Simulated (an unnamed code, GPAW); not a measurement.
# TeMoS (model structure): second-harmonic generation and kin

Aim: the second-order susceptibility of TeMoS (model structure), which has no centre of inversion. The cell was made here by substitution or stacking, whether or not such a phase is known. The cell is first relaxed with the unnamed code.

Program: GPAW 26.7.0. Level of theory: DFT, PBE, plane-wave PAW (GPAW data sets), scalar-relativistic, independent-particle second-harmonic generation. Results are calculated unless marked as measured.

## (1) The structure

The cell holds 3 atoms: 1 Te, 1 Mo and 1 S. Cell: a = 3.392 Å, b = 3.392 Å, c = 30.487 Å, α = 90.0°, β = 90.0°, γ = 120.0°. All Se replaced by Te in a single layer of MoSeS. Vacuum lies along c. The height across the vacuum is the one that the program set for its solve, not the one typed.

## (2) Relaxation

The structure was built or cut out here, so it is relaxed before any spectrum is computed.

This step: DFT, PBE, plane-wave PAW, default files, scalar-relativistic, relaxation (unnamed code).

input.yaml reads:

```yaml
crystal:
  lattice:
    - [3.3915367431, 0.0, 0.0]
    - [-1.6957683715, 2.9371569774, 0.0]
    - [0.0, 0.0, 19.20653151]
  atoms:
    - { symbol: Te, position: [0.6666666667, 0.3333333333, 0.41295691] }
    - { symbol: Mo, position: [0.0, 0.0, 0.50465581] }
    - { symbol: S, position: [0.6666666667, 0.3333333333, 0.58704309] }
  periodic: [true, true, false]
kpoints:
  mp_grid: { grid: [8, 8, 1] }
scf:
  occupations: { method: fermi_dirac, width: 0.05 }
hamiltonian:
  xc: pbe
output:
  forces: true
  stress: true
relax:
  f_tol: 0.02
  max_steps: 50
  cell: {}
```

On the command line:

```console
dft run input.yaml --threads 1 --pin off --max-ram 4096MiB --backend cpu --events-out ev --progress --plain --runs-dir out
```

Numbers of over 12 decimals in the logs are rounded to 6 here.

What it wrote:

```text
[...]
F+E_penalty+E_count = -12839.56942814 eV   max|allowed force component| = 4.833e-4 eV/Å   (the final SCF, on the basis selected at the relaxed cell)
  cell:  # Å, volume = 299.3584 Å³
    - [3.367222, -2.8660477084884336e-11, 0]
    - [-1.683611, 2.916100, 0]
    - [0, 0, 30.487183]
  atoms:
    - { symbol: Te, position: [0.666667, 0.333333, 0.258248] }
    - { symbol: Mo, position: [6.167905692110667e-17, 3.700743415524894e-17, 0.320692] }
    - { symbol: S, position: [0.666667, 0.333333, 0.368973] }
[key lines of the parts left out:]
SCF converged after 7 iterations
Free energy (F): -12839.569428 eV
Fermi energy:    -4.606775 eV
P = ½ c Tr σ = -0.0010 N/m
```

It took 75 s on 1 thread of Arm Neoverse N1, shared host; peak memory 0.46 GiB.

With the open boundary the program solves in a cell lengthened to 30.5 Å along the normal; volumes below are of that cell.

Step by step:

```
step  energy less that of the first step (eV)  largest force component (eV/Å)  volume (Å³)
   1                                   0.0000                          3.0413       303.70
   2                                   0.0728                          2.2546       301.88
   3                                  -0.1859                          0.2684       303.42
   4                                  -0.1914                          0.0817       299.05
   5                                  -0.1917                          0.0263       299.32
   6                                  -0.1918                          0.0005       299.36
  7*                                  -0.1916                          0.0005       299.36
```

Relaxation steps marked * repeat the geometry before them on a plane-wave basis chosen anew for their cell, so energy and pressure can jump there. Relaxation step 2 was tried and not accepted.

Forces are held to the 6 operations that the run works with; a distortion that breaks them can't arise in this run.

```
cell as run  before  after  change
      a (Å)   3.392  3.367  -0.7 %
      b (Å)   3.392  3.367  -0.7 %
```

The atoms that moved most (Å, along periodic axes as changes of fractional coordinates times the final cell, across vacuum about the mean position):

```csv
atom,dx,dy,dz,length
Mo2,0.000,0.000,0.084,0.084
Te1,0.000,0.000,-0.058,0.058
S3,0.000,0.000,-0.026,0.026
```

Final coordinates:

```xyz
3
Lattice="3.3672 0.0000 0.0000 -1.6836 2.9161 0.0000 0.0000 0.0000 30.4872" Properties=species:S:1:pos:R:3
Te    1.6836    0.9720    7.8733
Mo    0.0000    0.0000    9.7770
S     1.6836    0.9720   11.2490
```

The relaxation ends with a largest force component of 4.8e-4 eV/Å.

## (3) Ground state

First the ground state: is it a metal or has it a gap?

This step: DFT, PBE, plane-wave PAW (GPAW data sets), scalar-relativistic, ground state (GPAW 26.7.0).

The cell differs from the one that the last finished run ended in (c 30.487 → 19.207 Å).

gs.py reads:

```python
from ase import Atoms
from ase.dft.bandgap import bandgap
from gpaw import GPAW, PW, FermiDirac

atoms = Atoms(['Te', 'Mo', 'S'],
              cell=[[3.367222236825, 0.000000000000, 0.000000000000],
                    [-1.683611118412, 2.916099997278, 0.000000000000],
                    [0.000000000000, 0.000000000000, 19.206531510000]],
              scaled_positions=[[0.666666666667, 0.333333333333, 0.412120842600],
                                [0.000000000000, 0.000000000000, 0.511240826400],
                                [0.666666666667, 0.333333333333, 0.587879157400]],
              pbc=[True, True, False])
atoms.calc = GPAW(mode=PW(400), xc='PBE', kpts={'size': (8, 8, 1), 'gamma': True},
                  occupations=FermiDirac(0.05), maxiter=150, txt='gs.txt')
print('energy (eV)', atoms.get_potential_energy())
print('Fermi level (eV)', atoms.calc.get_fermi_level())
print('valence electrons', atoms.calc.get_number_of_electrons())
print('gap (eV)', bandgap(atoms.calc, output=None)[0])
print('direct gap (eV)', bandgap(atoms.calc, direct=True, output=None)[0])
atoms.calc.write('gs.gpw')
```

On the command line:

```console
OMP_NUM_THREADS=1 python gs.py
```

What it wrote:

```text
__  _  _
 | _ |_)|_||  |
 |__||  | ||/\| - 26.7.0

Versions:
  Python: 3.12.14
  ASE:    3.29.0
  Numpy:  2.5.5
  Scipy:  1.18.1
  Libxc:  7.0.0

Input parameters:
  mode=PW(ecut=400.0),
  kpts=MonkhorstPack(size=(8, 8, 1), gamma=True),
  maxiter=150,
  occupations=Occupations(name='fermi-dirac', width=0.05, fixmagmom=False),
  xc=XC(name='PBE')

Diagonalizing LCAO Hamiltonian
Converting LCAO to pw mode

            S

[...]
|         18 |         4.495 |     0.000 |
|         19 |         4.690 |     0.000 |

Gap: 1.114 eV
Transition (v -> c):
  (s=0, k=0, n=12, [0.00, 0.00, 0.00]) -> (s=0, k=6, n=13, [0.38, 0.38, 0.00])
Direct/indirect transitions are different
Direct gap: 1.531 eV
Transition at: (s=0, k=6, n=12, [0.38, 0.38, 0.00])
vacuum-level: 4.476  # V

--- standard output ---
energy (eV) -20.084516
Fermi level (eV) -0.133494
valence electrons 26.0
gap (eV) 1.113762
direct gap (eV) 1.531162
[key lines of the parts left out:]
Converged in 12 steps
Free energy:     -20.084517
dipole moment: (-1.555562, -13.615977, -0.113341)  # |e|*Ang
```

Numbers from this step:

| Quantity | Value |
| --- | --- |
| energy | -20.08 eV |
| Fermi energy | -0.1335 eV |
| gap on the k-mesh | 1.114 eV |
| direct gap on the mesh | 1.531 eV |
| electrons | 26 |

There is a gap, 1.11 eV on this mesh (points off the mesh can give less).

## (4) Momentum matrix elements

Second-order sums need momentum matrix elements between all pairs of bands on a mesh that isn't folded by the point group.

This step: DFT, PBE, plane-wave PAW (GPAW data sets), scalar-relativistic, bands at fixed density, momentum matrix elements (GPAW 26.7.0).

nlo.py reads:

```python
from ase.dft.bandgap import bandgap
from gpaw import GPAW, FermiDirac
from gpaw.nlopt.matrixel import make_nlodata

calc = GPAW('gs.gpw').fixed_density(kpts={'size': (18, 18, 1), 'gamma': True}, nbands=32, convergence={'bands': 26},
                                    occupations=FermiDirac(0.001), symmetry={'point_group': False, 'time_reversal': True}, txt='nlo.txt')
print('gap (eV)', bandgap(calc, output=None)[0])
print('direct gap (eV)', bandgap(calc, direct=True, output=None)[0])
print('top band over the Fermi level (eV)', min(calc.get_eigenvalues(kpt=k)[25] for k in range(len(calc.get_ibz_k_points()))) - calc.get_fermi_level())
calc.write('nlo.gpw', mode='all')
make_nlodata('nlo.gpw', ni=0, nf=26).write('mml.npz')
```

On the command line:

```console
OMP_NUM_THREADS=1 python nlo.py
```

What it wrote:

```text
Diagonalizing LCAO Hamiltonian
Converting LCAO to pw mode
convergence criteria:
- Maximum integral of absolute [eigenst]ate change: 4e-08 eV^2 / valence electron
maximum number of iterations: 150

SCF iterations
|iter     |      energy | eigst |  dens |
|iter:   1||             | +2.32 |       |
|iter:   2||             | +1.04 |       |
|iter:   3||             | +0.18 |       |
[...]
|iter:  10||             | -6.63 |       |
|iter:  11||             | -7.25 |       |
|iter:  12||             | -7.80c|       |
SCF steps: 12
  __  _  _
 | _ |_)|_||  |
[...]
Versions:
  Python: 3.12.14
  ASE:    3.29.0
  Numpy:  2.5.5
  Scipy:  1.18.1
  Libxc:  7.0.0

Input parameters:
  mode=PW(ecut=400.0),
  convergence={'bands': 26},
  gpts=array([16, 16, 90]),
  kpts=MonkhorstPack(size=(18, 18, 1), gamma=True),
  maxiter=150,
  nbands=32,
  occupations=Occupations(name='fermi-dirac', width=0.001, fixmagmom=False),
  parallel={},
  symmetry=Symmetry(point_group=False),
  xc=XC(name='PBE')

--- standard output ---
gap (eV) 1.004196
direct gap (eV) 1.384197
top band over the Fermi level (eV) 9.196316
Calculating momentum matrix elements for spin channel 0.
```

Numbers from this step:

| Quantity | Value |
| --- | --- |
| direct gap on the mesh | 1.384 eV |

## (5) Second-harmonic generation

χ(2) couples two photons to one and vanishes in a crystal with a centre of inversion.

This step: DFT, PBE, plane-wave PAW (GPAW data sets), scalar-relativistic, independent-particle second-harmonic generation (GPAW 26.7.0).

shg.py reads:

```python
import numpy as np
from gpaw.mpi import world
from gpaw.nlopt.basic import NLOData
from gpaw.nlopt.shg import get_shg

nlodata = NLOData.load('mml.npz', comm=world)
w = np.linspace(0.05, 6, 121)
for pol in ['xxy', 'xxz', 'zxx', 'zzz']:
    x = get_shg(nlodata, freqs=w, eta=0.05, pol=pol, eshift=1.0, gauge='lg', out_name=f'shg_{pol}.npy')
    np.savetxt(f'shg_{pol}.txt', np.c_[w, x[1].real * 1e12, x[1].imag * 1e12], fmt='%.5g', header='eV, Re and Im chi(2) in pm/V')
```

On the command line:

```console
OMP_NUM_THREADS=1 python shg.py
```

What it wrote:

```text

--- standard output ---
Calculating SHG spectrum (in 1 cores).
Calculation in the lg gauge for element xxy.

Calculating SHG spectrum (in 1 cores).
Calculation in the lg gauge for element xxz.

Calculating SHG spectrum (in 1 cores).
Calculation in the lg gauge for element zxx.

Calculating SHG spectrum (in 1 cores).
Calculation in the lg gauge for element zzz.
```

Numbers from this step:

* largest chi(2) component at low energy: 70.51 nm pm/V
* largest chi(2) at a resonance: 830.6 nm pm/V

The |χ(2)(−2ω;ω,ω)| by pump photon energy; values in nm pm/V:

```csv
pump photon energy (eV),xxy,xxz,zxx,zzz
0.5,86.8,3.50,49.6,25.0
1.0,209,2.41,57.2,34.9
1.5,558,58.9,204,34.2
2.0,382,95.0,163,113
2.5,461,156,588,99.2
3.0,466,96.1,215,164
3.5,167,53.3,76.6,272
4.0,55.7,196,293,128
4.5,72.8,211,101,156
5.0,68.1,97.2,267,201
5.5,187,503,179,47.5
6.0,30.7,124,83.9,85.4
```

## (6) Shift current

Without inversion, absorption moves charge within the cell, which gives a direct current under uniform light.

This step: DFT, PBE, plane-wave PAW (GPAW data sets), scalar-relativistic, independent-particle shift current (GPAW 26.7.0).

shift.py reads:

```python
import numpy as np
from ase.units import Ha
from gpaw.mpi import world
from gpaw.nlopt.basic import NLOData
from gpaw.nlopt.shift import get_shift

nlodata = NLOData.load('mml.npz', comm=world)
w = np.linspace(0.0, 8, 121)
for pol in ['xxy', 'xxz', 'zxx', 'zzz']:
    x = get_shift(nlodata, freqs=w, eta=0.1, pol=pol, eshift=1.0 / Ha, Etol=0.01, out_name=f'shift_{pol}.npy')
    np.savetxt(f'shift_{pol}.txt', np.c_[w, x[1].real * 1e6], fmt='%.5g', header='eV, sigma in uA/V^2')
```

On the command line:

```console
OMP_NUM_THREADS=1 python shift.py
```

What it wrote:

```text

--- standard output ---
Calculating shift current (in 1 cores).
Calculation for element xxy.

Calculating shift current (in 1 cores).
Calculation for element xxz.

Calculating shift current (in 1 cores).
Calculation for element zxx.

Calculating shift current (in 1 cores).
Calculation for element zzz.
```

Numbers from this step:

| Quantity | Value |
| --- | --- |
| largest shift conductivity in size | 63.18 nm uA/V² |

Shift-current conductivity against photon energy; values in nm uA/V²:

```
photon energy (eV)    xxy     xxz       zxx      zzz
               0.0      0       0         0        0
               0.5  0.108  0.0200  -0.00981  0.00743
               1.0  0.260  0.0445   -0.0220   0.0174
               1.5  0.571  0.0813   -0.0415   0.0354
               2.0   1.68   0.158   -0.0849   0.0850
               2.5   18.9   0.691    -0.463    0.597
               3.0   19.5   0.714     -2.18    0.903
               3.5   31.6    9.69     -4.39   -0.250
               4.0   18.2    13.6     -2.20     2.82
               4.5   39.2   0.115      8.49     10.3
               5.0   6.34  -0.980      2.20     6.44
               5.5  -9.72    14.9      1.84     8.74
               6.0  -4.70    8.88     -1.00     3.67
               6.5   5.19    6.22     -4.09     1.29
               7.0  -1.28    4.20     -5.50    -6.69
               7.5  -4.15   -3.00     -4.59    -12.2
               8.0  -2.57    7.07     -6.19    -9.47
```

## (7) What came out

- largest chi(2) component at low energy (second-harmonic generation, xxy, scissors 1 eV): 70.5 nm pm/V
- largest shift conductivity in size (shift current, scissors 1 eV): 63.2 nm uA/V²

In words: The largest component at low energy is 70.5 nm pm/V with a scissors shift of 1 eV; the highest resonance of the components run reaches 831 nm pm/V on the program's fine grid, a height that hangs on mesh and broadening. Heights and fine structure depend on the k-mesh and the broadening typed. These are independent-particle sums without local fields or excitons; the scissors shift is typed, and χ(2) falls as the gap grows. The scripts print values over the cell's volume; the tables give them times the cell height, 1.92 nm. Spin-orbit coupling is left out although heavy atoms are present.

[Machine, clock and banner lines and Python warnings are left out of the logs.]

[Logs are printed without paths, hosts, clocks, repeated set-up lines and the standing remarks that a program may print on its own settings, such as how far it seeks lower states.]

[Hosts, paths, dates, database ids (printed as entryN), source tags and the programs' standing remarks are cut or masked in the printed files.]
